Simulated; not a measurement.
# Charge state −2 of O_i (10-fold void) in LiMgVO4 (Cmcm), part 2 of 2

Aim: the structure, spin and electronic states of O_i (10-fold void) in LiMgVO4 (Cmcm) with charge −2. The model is a cell of 56 host atoms with 1 O put in.

Plane-wave PAW DFT, PBEsol; relaxation and single points of a defect supercell at fixed charge in a uniform background.

So far: The starting structure; Geometry, PBEsol.

## 2. Geometry, PBEsol (continued)

Level of this step: plane-wave PAW DFT, PBEsol; relaxation of all atoms of a defect supercell at fixed charge in a uniform background.

The steps of the relaxation (22 of 38):

| step | energy less that of the first step (eV) | largest force component (eV/Å) |
| --- | --- | --- |
| 1 | 0.0000 | 4.2535 |
| 3 | -3.2975 | 0.7968 |
| 5 | -3.3827 | 0.5890 |
| 6 | -3.5125 | 0.4337 |
| 8 | -3.6319 | 0.5001 |
| 10 | -3.7829 | 0.4661 |
| 12 | -3.8156 | 0.1960 |
| 13 | -3.8214 | 0.3363 |
| 15 | -3.8306 | 0.3816 |
| 17 | -3.8581 | 0.1423 |
| 19 | -3.8691 | 0.0951 |
| 20 | -3.8601 | 0.4275 |
| 22 | -3.8790 | 0.0971 |
| 24 | -3.8912 | 0.1779 |
| 26 | -3.9170 | 0.1904 |
| 27 | -3.9113 | 0.3404 |
| 29 | -3.9347 | 0.1672 |
| 31 | -3.9464 | 0.0425 |
| 33 | -3.9532 | 0.0505 |
| 34 | -3.9566 | 0.1040 |
| 36 | -3.9591 | 0.0216 |
| 38 | -3.9593 | 0.0112 |

Relaxation steps 15, 20, 27, 29, 37 were tried and not accepted.

The atoms that moved most (Å, from the sites as typed, ahead of the random displacement, the mean shift of all atoms taken out):

```
atom      dx      dy      dz  length
 O57   0.903  -0.305   0.693   1.178
 O52   0.357   0.760   0.341   0.906
 Li7  -0.393  -0.137  -0.100   0.428
 Li8  -0.246  -0.205   0.027   0.321
 O56   0.206   0.052   0.120   0.244
 O25  -0.067  -0.175  -0.112   0.219
 O34   0.036  -0.045  -0.185   0.193
 O39  -0.154  -0.002  -0.060   0.165
```

The largest force component ends at 0.0112 eV/Å, within the tolerance of 0.02 eV/Å. The energy fell by 3.96 eV, counted from the randomly displaced start.

Neighbours of O57 at the end:

```csv
atom,distance (Å)
Li7,1.851
V23,1.877
O52,1.978
Mg14,2.070
O25,2.458
O31,2.487
O34,2.520
V18,2.564
```

## 3. Single point on the relaxed structure

Defect states can disperse in a cell of this size, so the energy is taken again at a 2×2×2 shifted mesh, on the relaxed structure. This run also reports how far each state near the gap is spread, and the spin density at the nuclei.

The sampling is now a 2×2×2 shifted mesh.

qm2_M2.point/input.yaml reads:

```yaml
crystal:
  checkpoint: "../qm2_M2.relax.run"
  host: checkpoint
total_charge: -2
basis:
  ecutwfc: 420
  xc_grid: 2
hamiltonian:
  xc: pbesol
kpoints:
  mp_grid: { grid: [2, 2, 2], shift: [0.5, 0.5, 0.5] }
magnetization:
  spin_polarized: true
  initial_magnetization: 2
  spin_locking: { lock_magnetization: hard }
scf:
  occupations: { method: fermi_dirac, width: 0.01 }
  max_iter: 100
output:
  forces: true
  eigenvalues: true
  charged_corrections:
    epsilon: [3.63, 3.69, 3.6]
    static_epsilon: [12.15, 8.58, 7.38]
    defect_position: [0.512065, 0.487935, 0.487935]
  eigenstates: { localisation: true }
  populations: true
  efg: {}
checkpoint:
  read: "../qm2_M2.relax.run"
  write: "../qm2_M2.point.run"
  compress: false
  write_wavefunctions: false
  write_every: 100000
```

On the command line:

```
$ dft run input.yaml --threads 4 --pin off --max-ram 7536MiB --backend cpu --events-out ev --progress --plain --runs-dir out
```

Numbers of over 12 decimals in the logs are rounded to 6 here.

The log of the run:

```text
[...]
crystal.checkpoint: the structure is that of <dir>, a `relax` run, at its step 38: its result, under pbesol at a charge of -2 e; 57 atoms read, 0 with a starting moment; crystal.structure_sha256 for this input is
[...]
Crystal: 57 atoms, lattice volume = 599.453 Å³
Basis set: ecut = 420 eV, 11639 PW (Γ), exchange–correlation on 144×120×144 points (8 copies of the dense FFT grid, shifted against one another)
Bands: 262, of which v1, the nominal top of the filled ones, is band 204 counted from 1 (203 counted from 0)
Symmetry: 1 space group operations
[...]
k-points: 4 of 8 (time reversal used)
[...]
Stability of the state it starts from, as read at its close in the collinear treatment: not read negative (Ritz values of 1 − χ₀K, real part plus size of imaginary part, from 1.0 to 1.0, by its mixing steps under no symmetry); [...]
Starting moments: Σ|m| = 2 μB on 57 of 57 sites; this step starts from the density that it was given
[...]
iter 1 solved again at ethr=5.42e-6 eV; its pass at ethr=3.10e-3 eV (dr2=2.21e-2 eV) is discarded
SCF iter   1: F=—  HF=-58551.361091 eV  |F-HF|=—  |Δ(HF+E_count)|=         —  Δρ=1.64e-3 (↑1.64e-3 ↓1.80e-4)  dr2=2.26e-2  dr2_m=3.65e-3  M=2.000 μB ∫|m|=2.217 μB  β_m=0.30  ethr=5.42e-6  ⟨swp⟩=5.0  Hψ=12232  notcnv=0
[...]
spin=Collinear: Kerker preconditioning applied to the charge; magnetization (m = ρ↑ − ρ↓) channel mixes plain (no charge-response kernel on spin).
SCF iter   2: F=—  HF=-58551.362047 eV  |F-HF|=—  |Δ(HF+E_count)|=   9.56e-4  Δρ=2.14e-3 (↑2.14e-3 ↓4.13e-4)  dr2=4.86e-2  dr2_m=4.89e-3  M=2.000 μB ∫|m|=2.218 μB  β_m=0.20  ethr=5.42e-6  ⟨swp⟩=2.0  Hψ=3664  notcnv=0
[...]
SCF iter  20: F=-58551.361273 eV  HF=-58551.361273 eV  |F-HF|=1.77e-8  |Δ(HF+E_count)|=  3.42e-10  Δρ=1.37e-6 (↑1.37e-6 ↓2.76e-7)  dr2=2.08e-8  dr2_m=2.03e-9  M=2.000 μB ∫|m|=2.211 μB  ethr=1.22e-11  ⟨swp⟩=2.0  Hψ=3746  notcnv=0
SCF 1 converged in 20 iterations: F = -58551.361273 eV  dr2 = 2.08e-8
[...]
SCF converged after 20 iterations
[...]
Magnetization: 2.0000 μB (205.0000 up, 203.0000 down)
Absolute magnetization: 2.2194 μB (∫|ρ↑−ρ↓|, with the PAW one-centre terms)
[...]
Per-site moments (μB) at R_I (Å): [(0.000677921, 0.793173), (0.000299373, 0.800127), (0.000296591, 0.787621), [... 54 left out ...]
Free energy (F): -58551.361273 eV
[...]
Internal energy: -58551.354921 eV  (E = F + TS)
E sigma→0 (E₀):  -58551.358097 eV
Entropy (-TS):   -0.006353 eV (-0.111 meV/atom)
Fermi energy:    8.450677 (↑ 8.981342, ↓ 6.946381) eV
[...]
--- Forces (eV/Å), atoms counted from 1 ---
  atom   1  Li     0.00003789     0.00914530    -0.00116942
  atom   2  Li     0.00023325     0.00111230    -0.00352197
  [... 4 atoms left out ...]
  atom   7  Li    -0.00029287     0.00231195    -0.00096936
  [... 10 atoms left out ...]
  atom  18  V      0.04335799     0.05723613     0.00782301
  [... 4 atoms left out ...]
  atom  23  V      0.02719654     0.00009876    -0.00321505
  [... 1 atom left out ...]
  atom  25  O     -0.00592702    -0.03638663     0.00620345
  [... 5 atoms left out ...]
  atom  31  O      0.00782943    -0.01602679     0.00331150
  [... 2 atoms left out ...]
  atom  34  O     -0.02031102    -0.02088814    -0.00396642
  [... 9 atoms left out ...]
  atom  44  O     -0.00160974     0.00991911    -0.01291446
  atom  45  O     -0.00480768     0.01700188     0.01045274
  [... 11 atoms left out ...]
  atom  57  O     -0.01379143     0.00103995     0.00542842
  max |Σ_I F_I| component: 2.29e-5 eV/Å
--- PAW observables at the nuclei: V_zz in 10²¹ V/m², potentials from the cell's mean, atoms counted from 1 ---
  [... 2 lines on atoms farther from the defect left out ...]
  atom   2  Li V_zz =    -0.140577   η = 0.2877   by run symmetry: allowed
            electrostatic potential = -169.073377 V   contact ρ = 93.021701 e/Å³   contact ρ_s (e/Å³): all electrons +0.008566, valence +0.008413
  [... 8 lines on atoms farther from the defect left out ...]
  atom   7  Li V_zz =    -0.139955   η = 0.5052   by run symmetry: allowed
[...]
atom  18  V  V_zz =    -4.539964   η = 0.3085   by run symmetry: allowed
[...]
atom  23  V  V_zz =    +5.228181   η = 0.9993   by run symmetry: allowed
[...]
atom  25  O  V_zz =    -1.928353   η = 0.7462   by run symmetry: allowed
[...]
atom  31  O  V_zz =    +3.070091   η = 0.8884   by run symmetry: allowed
[...]
atom  34  O  V_zz =    -2.931516   η = 0.7554   by run symmetry: allowed
[...]
atom  44  O  V_zz =    +1.849843   η = 0.0883   by run symmetry: allowed
[...]
atom  45  O  V_zz =    +2.557117   η = 0.1774   by run symmetry: allowed
[...]
atom  57  O  V_zz =   +10.340364   η = 0.4876   by run symmetry: allowed
[...]
F Makov-Payne    = n/a  (the rows are of the electrons' constant alone; dft place-levels tells what screens the charge)
[...]
--- Band table (eV; the first three rows and the last of 8) ---
[...]
[... further k-points left out ...]
--- Löwdin populations: 57 sites ---
  site symbol       q [e]    m [muB]
     0     Li      2.3000     0.0024
     1     Li      2.2980     0.0017
  [... 4 atoms left out ...]
     6     Li      2.3027    -0.0004
  [... 10 atoms left out ...]
    17      V     11.7263     0.1390
  [... 4 atoms left out ...]
    22      V     11.6988     0.0195
  [... 1 atom left out ...]
    24      O      6.7726     0.0353
  [... 5 atoms left out ...]
    30      O      6.9915     0.0038
  [... 2 atoms left out ...]
    33      O      6.9326     0.0075
  [... 9 atoms left out ...]
    43      O      6.7877     0.0007
    44      O      6.9536     0.0065
  [... 11 atoms left out ...]
    56      O      6.7696     0.4521
  spilling = 0.005732 (of n_electrons = 408.000000)
```

Run time: 2.1 min. Hardware: 4 threads of Arm Neoverse V2, shared host; peak memory 3.4 GiB; 8.2 min of CPU time.

Reading the cycles: dr2 is the Hartree energy of the density residual (eV), the measure of convergence; HF is the Harris–Foulkes estimate of the energy, which meets the free energy F at convergence.

Under PBEsol at a 2×2×2 shifted mesh the largest force component on this structure is 0.06 eV/Å.

States next to the filling edge at the first k-point, on the run's own zero (eigenstates.tsv). The participation number counts the atoms that a state is spread over, of 57; bands count from 0.

| spin | band | energy (eV) | occupation | participation | largest share on | share |
| --- | --- | --- | --- | --- | --- | --- |
| down | 197 | 5.146 | 1.00 | 25.4 | O42 | 0.08 |
| down | 198 | 5.185 | 1.00 | 25.2 | O55 | 0.09 |
| down | 199 | 5.280 | 1.00 | 27.3 | O44 | 0.07 |
| down | 200 | 5.378 | 1.00 | 25.6 | O44 | 0.07 |
| down | 201 | 5.678 | 1.00 | 6.0 | O39 | 0.28 |
| down | 202 | 5.971 | 1.00 | 5.3 | O57 | 0.35 |
| down | 203 | 7.920 | 0.00 | 3.6 | O52 | 0.38 |
| down | 204 | 9.095 | 0.00 | 12.0 | V23 | 0.20 |
| down | 205 | 9.124 | 0.00 | 11.2 | V24 | 0.17 |
| down | 206 | 9.173 | 0.00 | 10.4 | V23 | 0.21 |
| down | 207 | 9.212 | 0.00 | 10.8 | V21 | 0.22 |
| up | 199 | 5.231 | 1.00 | 28.2 | O38 | 0.07 |
| up | 200 | 5.333 | 1.00 | 23.8 | O44 | 0.08 |
| up | 201 | 5.535 | 1.00 | 7.3 | O57 | 0.26 |
| up | 202 | 5.751 | 1.00 | 6.8 | O57 | 0.27 |
| up | 203 | 6.706 | 1.00 | 3.6 | O52 | 0.37 |
| up | 204 | 8.896 | 1.00 | 14.6 | V19 | 0.11 |
| up | 205 | 9.000 | 0.14 | 9.3 | V18 | 0.22 |
| up | 206 | 9.028 | 0.01 | 11.2 | V24 | 0.19 |
| up | 207 | 9.058 | 0.00 | 8.7 | V22 | 0.24 |
| up | 208 | 9.089 | 0.00 | 12.6 | V20 | 0.17 |
| up | 209 | 9.100 | 0.00 | 11.5 | V21 | 0.21 |

Löwdin populations of the atoms near the centre, and their excess over far atoms of the same element, which can also hold differences between inequivalent host sites (the log counts sites from 0):

| atom | distance from the centre (Å) | electrons | excess |
| --- | --- | --- | --- |
| O57 | 1.18 | 6.770 | -0.120 |
| V23 | 1.91 | 11.699 | -0.032 |
| O45 | 1.95 | 6.954 | 0.064 |
| V18 | 2.01 | 11.726 | -0.004 |
| Li2 | 2.07 | 2.298 | -0.001 |
| O31 | 2.09 | 6.991 | 0.102 |
| Li7 | 2.13 | 2.303 | 0.003 |
| O44 | 2.28 | 6.788 | -0.102 |

The largest moments in the atoms' spheres: O52 0.40, O57 0.38, V21 0.12, V24 0.11, V18 0.10, V19 0.10 μB.

Isotropic hyperfine couplings from the contact spin densities (Fermi contact term with core polarisation, no dipolar part), the largest:

```csv
atom,isotope,distance from the centre (Å),contact spin density (e/Å³),A (MHz)
O52,17O,2.83,0.466,-20.9
V23,51V,1.91,-0.225,-19.6
O57,17O,1.18,0.413,-18.5
O56,17O,4.29,0.290,-13.0
V21,51V,4.45,-0.120,-10.5
V24,51V,4.38,-0.116,-10.1
V18,51V,2.01,-0.104,-9.1
V19,51V,4.82,-0.0973,-8.5
V22,51V,4.85,-0.0756,-6.6
V17,51V,4.51,-0.0690,-6.0
```

## 4. What came out

| Item | Value |
| --- | --- |
| charge | −2 |
| total moment | 2.00 μB, locked in the input |
| energy over the lowest state of this charge, uncorrected | 1.87 eV |
| energy gained in the first finished relaxation of this state as set up | 3.96 eV, from the start as set up |
| largest displacement from the places given at the start | 1.18 Å |
| neighbours of O57 | Li 1.85, V 1.88, O 1.98, Mg 2.07, O 2.46, O 2.49, O 2.52 Å |
| states at the filling edge | filled in part |
| largest moment in an atom's sphere | 0.40 μB on O52; 1 other comes within a tenth of that |

What this shows: At charge −2 the cell relaxes by 3.96 eV from its start (a figure that depends in part on that start) in its first finished relaxation; after the last one (PBEsol) atoms stand up to 1.18 Å from the places given at the start. Another run of this charge, with another spin or start, lies 1.87 eV lower under PBEsol at a 2×2×2 shifted mesh, so this is not the ground state. The energy fell by 3.959 eV from the randomly displaced start; against the sites as typed, O57 ends farthest off, by 1.18 Å, once the mean shift is taken out. O57 ends 1.18 Å from where it was put, so the defect's name tells the start alone. Under PBEsol at a 2×2×2 shifted mesh, some levels at the filling edge are filled in part, under a smearing of 0.01 eV. What this leaves open: the images are only 8.4 Å apart; PBEsol makes the gap too small and tends to spread out bound carriers.

[Logs are printed without paths, hosts, clocks, repeated set-up lines and the standing remarks that a program may print on its own settings, such as how far it seeks lower states.]

[Hosts, paths, dates, database ids (printed as entryN), source tags and the programs' standing remarks are cut or masked in the printed files.]

[A defect's name tells the site on which it was built; relaxed atoms can leave that site.]

[For some hosts the program warned that the k-mesh of the response run may be too coarse for force constants and the static dielectric constant; such warnings are not shown here.]
